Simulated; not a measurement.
**TiSeS (model structure): what the settings do to the optical spectrum**

Settings are changed, step by step, from a base run on TiSeS (model structure). The structure is a model built here, which may or may not match a known phase.

Method: DFT, PBE, plane-wave PAW, default files, scalar-relativistic, independent-particle optical response without local fields.

### 1. The structure

The cell holds 3 atoms: 1 Se, 1 Ti and 1 S. Its edges and angles: a = 3.417 Å, b = 3.417 Å, c = 29.722 Å, α = 90.0°, β = 90.0°, γ = 120.0°. The Se of the upper face replaced by S in a single layer of TiSe2. Vacuum lies along c. The height across the vacuum is the one that the program set for its solve, not the one typed.

### 2. Relaxation

Spectra hang on bond lengths, so the cell is first brought to its minimum.

This step: DFT, PBE, plane-wave PAW, default files, scalar-relativistic, relaxation.

File input.yaml:

```yaml
crystal:
  lattice:
    - [3.41666, 0.0, 0.0]
    - [-1.70833, 2.95891436, 0.0]
    - [0.0, 0.0, 19.0644416]
  atoms:
    - { symbol: Se, position: [0.66666667, 0.33333333, 0.4223419] }
    - { symbol: Ti, position: [0.33333333, 0.66666667, 0.5] }
    - { symbol: S, position: [0.0, 0.0, 0.5776581] }
  periodic: [true, true, false]
kpoints:
  mp_grid: { grid: [9, 9, 1] }
scf:
  occupations: { method: fermi_dirac, width: 0.05 }
hamiltonian:
  xc: pbe
  pseudopotentials: { kind: paw }
output:
  forces: true
  stress: true
relax:
  f_tol: 0.02
  max_steps: 50
  cell: {}
```

Launch:

```
dft run input.yaml --threads 4 --pin off --max-ram 8192MiB --backend cpu --events-out ev --progress --plain --runs-dir out
```

Numbers of over 12 decimals in the logs are rounded to 6 here.

The program printed:

```text
[...]
F+E_penalty+E_count = -8874.46947406 eV   max|allowed force component| = 7.261e-3 eV/Å   (the final SCF, on the basis selected at the relaxed cell)
  cell:  # Å, volume = 310.4512 Å³
    - [3.472899, 0.0, 0]
    - [-1.736449, 3.007619, 0]
    - [0, 0, 29.722033]
  atoms:
    - { symbol: Se, position: [0.666667, 0.333333, 0.269172] }
    - { symbol: Ti, position: [0.333333, 0.666667, 0.323955] }
    - { symbol: S, position: [0, 0, 0.369010] }
[key lines of the parts left out:]
SCF converged after 8 iterations
Free energy (F): -8874.469474 eV
Fermi energy:    -5.455056 eV
P = ½ c Tr σ = 0.0233 N/m
```

The job ended after 12 s (4 threads of AMD EPYC 7R43, shared host; peak memory 0.63 GiB).

With the open boundary the program solves in a cell lengthened to 29.7 Å along the normal; volumes below are of that cell.

The steps of the relaxation:

| step | energy less that of the first step (eV) | largest force component (eV/Å) | volume (Å³) |
| --- | --- | --- | --- |
| 1 | 0.0000 | 2.0548 | 300.48 |
| 2 | -0.1645 | 0.3505 | 308.78 |
| 3 | -0.1687 | 0.1462 | 311.33 |
| 4 | -0.1703 | 0.0072 | 310.45 |
| 5* | -0.1704 | 0.0073 | 310.45 |

Relaxation steps marked * repeat the geometry before them on a plane-wave basis chosen anew for their cell, so energy and pressure can jump there.

Forces are held to the 6 operations that the run works with; a distortion that breaks them can't arise in this run.

| cell as run | before | after | change |
| --- | --- | --- | --- |
| a (Å) | 3.417 | 3.473 | +1.6 % |
| b (Å) | 3.417 | 3.473 | +1.6 % |

The atoms that moved most (Å, along periodic axes as changes of fractional coordinates times the final cell, across vacuum about the mean position):

| atom | dx | dy | dz | length |
| --- | --- | --- | --- | --- |
| Ti2 | 0.000 | 0.000 | 0.096 | 0.096 |
| Se1 | 0.000 | 0.000 | -0.051 | 0.051 |
| S3 | 0.000 | 0.000 | -0.045 | 0.045 |

The relaxed structure:

```xyz
3
Lattice="3.4729 0.0000 0.0000 -1.7364 3.0076 0.0000 0.0000 0.0000 29.7220" Properties=species:S:1:pos:R:3
Se    1.7364    1.0025    8.0003
Ti    0.0000    2.0051    9.6286
S     0.0000    0.0000   10.9677
```

The relaxation ends with a largest force component of 0.0073 eV/Å.

### 3. Spectrum

The spectrum is a sum over vertical transitions between filled and empty bands at the fixed density, so many empty bands are needed.

This step: DFT, PBE, plane-wave PAW, default files, scalar-relativistic, independent-particle optical response without local fields.

File input.yaml:

```yaml
crystal:
  lattice:
    - [3.472898823, 0.0, 0.0]
    - [-1.7364494115, 3.0076186055, 0.0]
    - [0.0, 0.0, 29.7220332489]
  atoms:
    - { symbol: Se, position: [0.6666666667, 0.3333333333, 0.2691717596] }
    - { symbol: Ti, position: [0.3333333333, 0.6666666667, 0.323954876] }
    - { symbol: S, position: [0.0, 0.0, 0.3690101792] }
  periodic: [true, true, false]
kpoints:
  mp_grid: { grid: [12, 12, 1] }
scf:
  occupations: { method: fermi_dirac, width: 0.1 }
hamiltonian:
  xc: pbe
  pseudopotentials: { kind: paw }
output:
  optics:
    e_range: [0, 10]
    de: 0.05
    sigma: 0.1
    drude_damping: 0.05
    nscf_kmesh: { grid: [21, 21, 1] }
    bands: { spectra_wanted_up_to: 10 }
```

The program printed:

```text
[...]
Crystal: 3 atoms, lattice volume = 310.451 Å³
Basis set: ecut = 420 eV, 6045 PW (Γ)
Bands: 21, of which v1, the nominal top of the filled ones, is band 17 counted from 1 (16 counted from 0)
[...]
k-points: 19 of 144 (time reversal used)
[...]
SCF 1 converged in 11 iterations: F = -8874.475949 eV  dr2 = 2.42e-12
[...]
SCF converged after 11 iterations
Free energy (F): -8874.475949 eV
[...]
Fermi energy:    -5.509281 eV
[...]
(head of the table of spectra)
# intraband_term = drude
# n_periodic_directions = 2
# eps1_interband_at_0(xx yy zz xy xz yz) = 13.601487 13.601487 2.575382 0.000000 0.000000 0.000000
# eps1_interband_at_0_completed(xx yy zz) = 13.613529 13.613529 2.587263
# k_sum = mesh_cells
# eps2_relative_error = 0.0010
# drude_weight_relative_error = 0.0039
# eps1_interband_at_0_relative_error = 0.0037
# f_sum_interband_n_eff(xx yy zz) = 17.427573 17.427573 17.730470
# f_sum_interband_n_eff_momentum_only(xx yy zz) = 17.109737 17.109737 17.445238
# fermi_ev = -5.498329
# fermi_mp_grid = 21 21 1
# fermi_mp_shift = 0 0 0
# occupation_method = fermi_dirac
# smearing_width_ev = 1e-1
# drude_damping_ev = 5e-2
# drude_plasma_energy_squared_ev2(xx yy zz xy xz yz) = 1.259918 1.259918 0.000000 0.000000 0.000000 0.000000
# drude_plasma_energy_ev(xx yy zz) = 1.122461 1.122461 0.000000
# f_sum_intraband_n_eff(xx yy zz) = 0.283675 0.283675 0.000000
# f_sum_n_eff(xx yy zz) = 17.711248 17.711248 17.730470 of n_electrons = 34.000000
```

It took 83 s on 4 threads; peak memory 1.9 GiB; 5.4 min of CPU time.

Numbers from this step:

```
strongest absorbance peak                           : 1.278 eV
peak absorbance                                     : 18.37 %
bands summed                                        : 54
spectra valid up to                                 : 15.90 eV
program's estimate of the k-sum error in Im epsilon : 0.1 %
electrons in the f-sum                              : 17.71
```

The absorbance of the free sheet, E ∥ x or y has structure finer than the step of the table below, so its rows give means over 0.25 eV, whole bins alone (the curve runs from 0.3 to 10 eV). Peaks (eV: height): 1.300: 18.1, 3.850: 16.4, 5.500: 10.9, 7.650: 8.51.

The absorbance of the free sheet, E ∥ x or y by photon energy; means over each step:

| photon energy (eV) | absorbance of the free sheet, E ∥ x or y (%) |
| --- | --- |
| 0.50 | 1.55 |
| 0.75 | 3.41 |
| 1.00 | 6.16 |
| 1.25 | 15.3 |
| 1.50 | 9.03 |
| 1.75 | 4.60 |
| 2.00 | 3.58 |
| 2.25 | 4.10 |
| 2.50 | 6.21 |
| 2.75 | 6.27 |
| 3.00 | 5.85 |
| 3.25 | 7.40 |
| 3.50 | 8.19 |
| 3.75 | 12.7 |
| 4.00 | 13.8 |
| 4.25 | 13.0 |
| 4.50 | 13.0 |
| 4.75 | 12.5 |
| 5.00 | 9.51 |
| 5.25 | 6.81 |
| 5.50 | 9.62 |
| 5.75 | 6.80 |
| 6.00 | 5.54 |
| 6.25 | 4.46 |
| 6.50 | 4.27 |
| 6.75 | 2.86 |
| 7.00 | 3.26 |
| 7.25 | 4.31 |
| 7.50 | 6.66 |
| 7.75 | 7.52 |
| 8.00 | 5.96 |
| 8.25 | 6.10 |
| 8.50 | 7.59 |
| 8.75 | 10.9 |
| 9.00 | 10.9 |
| 9.25 | 11.1 |
| 9.50 | 11.3 |
| 9.75 | 11.4 |

### 4. Settings drawn wide

A setting or two is moved away from the usual value to see whether the spectrum cares.

input.yaml, as its differences from that of step 3:

```diff
@@ -25 +25,3 @@
     bands: { spectra_wanted_up_to: 10 }
+basis:
+  xc_grid: 3
```

The program printed:

```text
[...]
Crystal: 3 atoms, lattice volume = 310.451 Å³
Basis set: ecut = 420 eV, 6045 PW (Γ), exchange–correlation on 72×72×600 points (27 copies of the dense FFT grid, shifted against one another)
Bands: 21, of which v1, the nominal top of the filled ones, is band 17 counted from 1 (16 counted from 0)
[...]
k-points: 19 of 144 (time reversal used)
[...]
SCF 1 converged in 11 iterations: F = -8874.475943 eV  dr2 = 2.45e-12
[...]
SCF converged after 11 iterations
Free energy (F): -8874.475943 eV
[...]
Fermi energy:    -5.509376 eV
[...]
(head of the table of spectra)
# intraband_term = drude
# n_periodic_directions = 2
[...]
# eps1_interband_at_0_completed(xx yy zz) = 13.613303 13.613303 2.587303
# k_sum = mesh_cells
# eps2_relative_error = 0.0010
# drude_weight_relative_error = 0.0039
# eps1_interband_at_0_relative_error = 0.0037
# f_sum_interband_n_eff(xx yy zz) = 17.432484 17.432484 17.735425
# f_sum_interband_n_eff_momentum_only(xx yy zz) = 17.115737 17.115737 17.450732
# fermi_ev = -5.498424
# fermi_mp_grid = 21 21 1
# fermi_mp_shift = 0 0 0
# occupation_method = fermi_dirac
# smearing_width_ev = 1e-1
# drude_damping_ev = 5e-2
[...]
# drude_plasma_energy_ev(xx yy zz) = 1.122466 1.122466 0.000000
# f_sum_intraband_n_eff(xx yy zz) = 0.283678 0.283678 0.000000
# f_sum_n_eff(xx yy zz) = 17.716161 17.716161 17.735425 of n_electrons = 34.000000
```

Elapsed: 93 s, on 4 threads; peak memory 2 GiB; 6 min of CPU time.

Numbers from this step:

* spectra valid up to: 15.94 eV
* electrons in the f-sum: 17.72

The absorbance of the free sheet has structure finer than the step of the table below, so its rows give means over 0.25 eV, whole bins alone (the curve runs from 0.3 to 10 eV). Peaks (eV: height): base run 1.300: 18.1, 3.850: 16.4, 5.500: 10.9, 7.650: 8.51; settings drawn wide 1.300: 18.1, 3.850: 16.4, 5.500: 10.9, 7.650: 8.52.

The runs together. The absorbance of the free sheet by photon energy; means over each step:

| photon energy (eV) | base run (%) | settings drawn wide (%) |
| --- | --- | --- |
| 0.50 | 1.55 | 1.55 |
| 0.75 | 3.41 | 3.41 |
| 1.00 | 6.16 | 6.16 |
| 1.25 | 15.3 | 15.3 |
| 1.50 | 9.03 | 9.03 |
| 1.75 | 4.60 | 4.60 |
| 2.00 | 3.58 | 3.58 |
| 2.25 | 4.10 | 4.10 |
| 2.50 | 6.21 | 6.21 |
| 2.75 | 6.27 | 6.27 |
| 3.00 | 5.85 | 5.85 |
| 3.25 | 7.40 | 7.40 |
| 3.50 | 8.19 | 8.19 |
| 3.75 | 12.7 | 12.7 |
| 4.00 | 13.8 | 13.8 |
| 4.25 | 13.0 | 13.0 |
| 4.50 | 13.0 | 13.0 |
| 4.75 | 12.5 | 12.5 |
| 5.00 | 9.51 | 9.51 |
| 5.25 | 6.81 | 6.81 |
| 5.50 | 9.62 | 9.62 |
| 5.75 | 6.80 | 6.80 |
| 6.00 | 5.54 | 5.53 |
| 6.25 | 4.46 | 4.46 |
| 6.50 | 4.27 | 4.27 |
| 6.75 | 2.86 | 2.86 |
| 7.00 | 3.26 | 3.25 |
| 7.25 | 4.31 | 4.30 |
| 7.50 | 6.66 | 6.67 |
| 7.75 | 7.52 | 7.52 |
| 8.00 | 5.96 | 5.96 |
| 8.25 | 6.10 | 6.09 |
| 8.50 | 7.59 | 7.59 |
| 8.75 | 10.9 | 10.9 |
| 9.00 | 10.9 | 10.9 |
| 9.25 | 11.1 | 11.1 |
| 9.50 | 11.3 | 11.3 |
| 9.75 | 11.4 | 11.5 |

The strongest peak stays at 1.28 eV, at about the same cost.

### 5. One more variant

In this try the input is made faulty on purpose, to show what that does.

input.yaml, as its differences from that of step 4:

```diff
@@ -14,2 +14,3 @@
   occupations: { method: fermi_dirac, width: 0.1 }
+  max_iter: 60
 hamiltonian:
@@ -26,2 +27,2 @@
 basis:
-  xc_grid: 3
+  ecutwfc: 120
```

The program printed:

```text
Warning: basis.ecutwfc = 120 eV is below the records' recommended 420 eV, and the density's cutoff is lower with it unless basis.ecutrho_ratio is high enough to keep the records' density cutoff: compare with a run at a higher cutoff
Warning: basis.ecutrho_ratio 4 (ecutrho = 480 eV, dense FFT grid 15×15×108): the grid does not resolve the core-correction charge of S (measure 1.38 e/Å^2.5), Ti (0.65), Se (0.25); warned from 0.08. The energy and each atom's force then go with where the atoms sit on the grid: [figures from the program's tests cut] If this deck is also warned that a cutoff or its ratio is below what is recommended, mend that before a [...]
[...]
Crystal: 3 atoms, lattice volume = 310.451 Å³
Basis set: ecut = 120 eV, 911 PW (Γ)
Bands: 21, of which v1, the nominal top of the filled ones, is band 17 counted from 1 (16 counted from 0)
Symmetry: 6 space group operations
[...]
k-points: 19 of 144 (time reversal used)
[...]
SCF iter   1: F=—  HF=-8801.615676 eV  |F-HF|=—  |Δ(HF+E_count)|=         —  Δρ=1.08e-1  dr2=3.17e1  ethr=1.77e-3  ⟨swp⟩=7.7  Hψ=2374  notcnv=0
[...]
SCF iter  14: F=-8775.622416 eV  HF=-8775.622416 eV  |F-HF|=3.64e-12  |Δ(HF+E_count)|=  9.82e-11  Δρ=1.48e-8  dr2=2.57e-12  ethr=1.00e-12  ⟨swp⟩=11.2  Hψ=1718  notcnv=0
SCF 1 converged in 14 iterations: F = -8775.622416 eV  dr2 = 2.57e-12
[...]
NSCF: frozen V_eff on 48 k-points
WARN: output.optics: on 1 of the rows wanted, those up to 10.000 eV, the energy-loss function is not bounded in the bands left out, and is left empty along some axis. In full: what the bands over the 53 summed would add to eps1, eps2 and the energy-loss function is held between a lower and an upper bound (5 Lanczos steps). eps1, eps2 and their loss function (loss_summed_bands) are given on every row as the summed ban [...]
SCF converged after 14 iterations
Free energy (F): -8775.622416 eV
[...]
Internal energy: -8775.609272 eV  (E = F + TS)
E sigma→0 (E₀):  -8775.615844 eV
Entropy (-TS):   -0.013144 eV (-4.381 meV/atom)
Fermi energy:    -7.260394 eV
[...]
--- Band table (eV; the first three rows and the last of 19) ---
  k-point 0: bands = [... 13 lower, -10.3417, -8.8327, -7.0986, -7.0986, -6.1730, -6.1730, -5.8773, -2.3978]
  k-point 1: bands = [... 13 lower, -10.1841, -8.6134, -7.8120, -7.4553, -6.1279, -5.8649, -5.4300, -2.8453]
  k-point 2: bands = [... 13 lower, -10.1608, -9.1058, -8.3469, -7.9360, -6.2386, -5.5097, -5.2582, -3.3357]
  k-point 18: bands = [... 13 lower, -11.2451, -10.0374, -9.9731, -9.9177, -6.3047, -6.2448, -5.9594, -3.4300]
  the weakly bound empty levels are not read free of the cell's end (no_gap_told)
```

Run time: 31 s. Hardware: 4 threads; peak memory 1.2 GiB; 1.9 min of CPU time.

Reading the cycles: dr2 is the Hartree energy of the density residual (eV), the measure of convergence; HF is the Harris–Foulkes estimate of the energy, which meets the free energy F at convergence.

The run finished. A setting was moved off its sound value on purpose, so it serves as a test and not as the result.

The fault put into the input: a cutoff far too low (basis = {"ecutwfc": 120}).

The cure is to go back to the base run's input.

The strongest peak goes from 1.28 to 1.69 eV, in 37 % of the base run's time.

The absorbance of the free sheet has structure finer than the step of the table below, so its rows give means over 0.25 eV, whole bins alone (the curve runs from 0.3 to 10 eV). Peaks (eV: height): sound run 1.300: 18.1, 3.850: 16.4, 5.500: 10.9, 7.650: 8.51; this run 1.700: 22.0, 3.150: 8.49, 4.950: 15.0, 7.250: 8.45, 8.050: 8.25, 9.700: 9.59.

The runs together. The absorbance of the free sheet by photon energy; means over each step:

| photon energy (eV) | sound run (%) | this run (%) |
| --- | --- | --- |
| 0.50 | 1.55 | 0.449 |
| 0.75 | 3.41 | 0.229 |
| 1.00 | 6.16 | 1.68 |
| 1.25 | 15.3 | 6.56 |
| 1.50 | 9.03 | 16.4 |
| 1.75 | 4.60 | 18.8 |
| 2.00 | 3.58 | 9.45 |
| 2.25 | 4.10 | 6.68 |
| 2.50 | 6.21 | 5.62 |
| 2.75 | 6.27 | 6.84 |
| 3.00 | 5.85 | 7.96 |
| 3.25 | 7.40 | 7.53 |
| 3.50 | 8.19 | 6.94 |
| 3.75 | 12.7 | 6.38 |
| 4.00 | 13.8 | 3.95 |
| 4.25 | 13.0 | 4.43 |
| 4.50 | 13.0 | 4.88 |
| 4.75 | 12.5 | 8.49 |
| 5.00 | 9.51 | 13.5 |
| 5.25 | 6.81 | 10.6 |
| 5.50 | 9.62 | 10.3 |
| 5.75 | 6.80 | 9.17 |
| 6.00 | 5.54 | 8.94 |
| 6.25 | 4.46 | 7.00 |
| 6.50 | 4.27 | 6.42 |
| 6.75 | 2.86 | 4.58 |
| 7.00 | 3.26 | 4.09 |
| 7.25 | 4.31 | 7.54 |
| 7.50 | 6.66 | 6.47 |
| 7.75 | 7.52 | 5.66 |
| 8.00 | 5.96 | 7.11 |
| 8.25 | 6.10 | 6.83 |
| 8.50 | 7.59 | 6.02 |
| 8.75 | 10.9 | 7.76 |
| 9.00 | 10.9 | 6.22 |
| 9.25 | 11.1 | 6.59 |
| 9.50 | 11.3 | 7.30 |
| 9.75 | 11.4 | 9.23 |

### 6. Sum at the mesh points, 20×20×1

Without k·p interpolation the sum runs over the mesh points alone, as most programs do it; it is cheaper and noisier.

input.yaml, as its differences from that of step 5:

```diff
@@ -14,3 +14,2 @@
   occupations: { method: fermi_dirac, width: 0.1 }
-  max_iter: 60
 hamiltonian:
@@ -24,5 +23,4 @@
     drude_damping: 0.05
-    nscf_kmesh: { grid: [21, 21, 1] }
+    nscf_kmesh: { grid: [20, 20, 1] }
+    kdotp_interpolation: "off"
     bands: { spectra_wanted_up_to: 10 }
-basis:
-  ecutwfc: 120
```

The program printed:

```text
[...]
Crystal: 3 atoms, lattice volume = 310.451 Å³
Basis set: ecut = 420 eV, 6045 PW (Γ)
Bands: 21, of which v1, the nominal top of the filled ones, is band 17 counted from 1 (16 counted from 0)
[...]
k-points: 19 of 144 (time reversal used)
[...]
SCF 1 converged in 11 iterations: F = -8874.475949 eV  dr2 = 2.42e-12
[...]
SCF converged after 11 iterations
Free energy (F): -8874.475949 eV
[...]
Fermi energy:    -5.509281 eV
[...]
(head of the table of spectra)
# intraband_term = drude
# n_periodic_directions = 2
[...]
# eps1_interband_at_0_completed(xx yy zz) = 14.404012 14.404012 2.587239
# k_sum = mesh_points (output.optics.kdotp_interpolation: off)
# f_sum_interband_n_eff(xx yy zz) = 17.423647 17.423647 17.727695
# f_sum_interband_n_eff_momentum_only(xx yy zz) = 17.109277 17.109277 17.443605
# fermi_ev = -5.498008
# fermi_mp_grid = 20 20 1
# fermi_mp_shift = 0 0 0
# occupation_method = fermi_dirac
# smearing_width_ev = 1e-1
# intraband_participation_number = 18.751919 of 400 mesh points
# intraband_mesh_spread = 1.091053
# drude_damping_ev = 5e-2
[...]
# drude_plasma_energy_ev(xx yy zz) = 1.158081 1.158081 0.000000
# intraband_mesh_error_estimate(xx yy zz lowest highest) = +0.088783 +0.088783 none +0.088783 +0.088783
# f_sum_intraband_n_eff(xx yy zz) = 0.301965 0.301965 0.000000
# f_sum_n_eff(xx yy zz) = 17.725612 17.725612 17.727695 of n_electrons = 34.000000
```

The job ended after 46 s (4 threads; peak memory 1.2 GiB).

This step gave:

```
spectra valid up to    : 15.97 eV
electrons in the f-sum : 17.73
```

The sum runs over mesh points 0.10 Å⁻¹ apart with no interpolation, so peaks are partly noise of the mesh, and the Drude plasma energy, a sum over the Fermi surface, isn't converged.

The absorbance of the free sheet has structure finer than the step of the table below, so its rows give means over 0.5 eV, whole bins alone (the curve runs from 0.3 to 10 eV). Peaks (eV: height): base run 1.30: 18.1, 3.85: 16.4, 5.50: 10.9, 7.65: 8.51; sum at the mesh points, 20×20×1 1.25: 16.4, 1.50: 14.3, 3.85: 16.5, 4.50: 14.9, 4.80: 13.9, 9.10: 12.5, 9.50: 13.0.

The runs together. Absorbance of the free sheet against photon energy; means over each step:

| photon energy (eV) | base run (%) | sum at the mesh points, 20×20×1 (%) |
| --- | --- | --- |
| 1.0 | 7.54 | 8.06 |
| 1.5 | 10.0 | 9.90 |
| 2.0 | 3.77 | 3.62 |
| 2.5 | 5.81 | 5.83 |
| 3.0 | 6.03 | 5.98 |
| 3.5 | 8.77 | 8.74 |
| 4.0 | 13.8 | 13.8 |
| 4.5 | 13.0 | 12.7 |
| 5.0 | 9.51 | 9.71 |
| 5.5 | 8.31 | 8.31 |
| 6.0 | 5.62 | 5.61 |
| 6.5 | 3.89 | 3.85 |
| 7.0 | 3.32 | 3.29 |
| 7.5 | 6.54 | 6.62 |
| 8.0 | 6.18 | 6.38 |
| 8.5 | 8.05 | 8.06 |
| 9.0 | 10.9 | 10.9 |
| 9.5 | 11.2 | 11.0 |

(Continued in part 2 of 2.)

[Logs are printed without paths, hosts, clocks, repeated set-up lines and the standing remarks that a program may print on its own settings, such as how far it seeks lower states.]

[Hosts, paths, dates, database ids (printed as entryN), source tags and the programs' standing remarks are cut or masked in the printed files.]
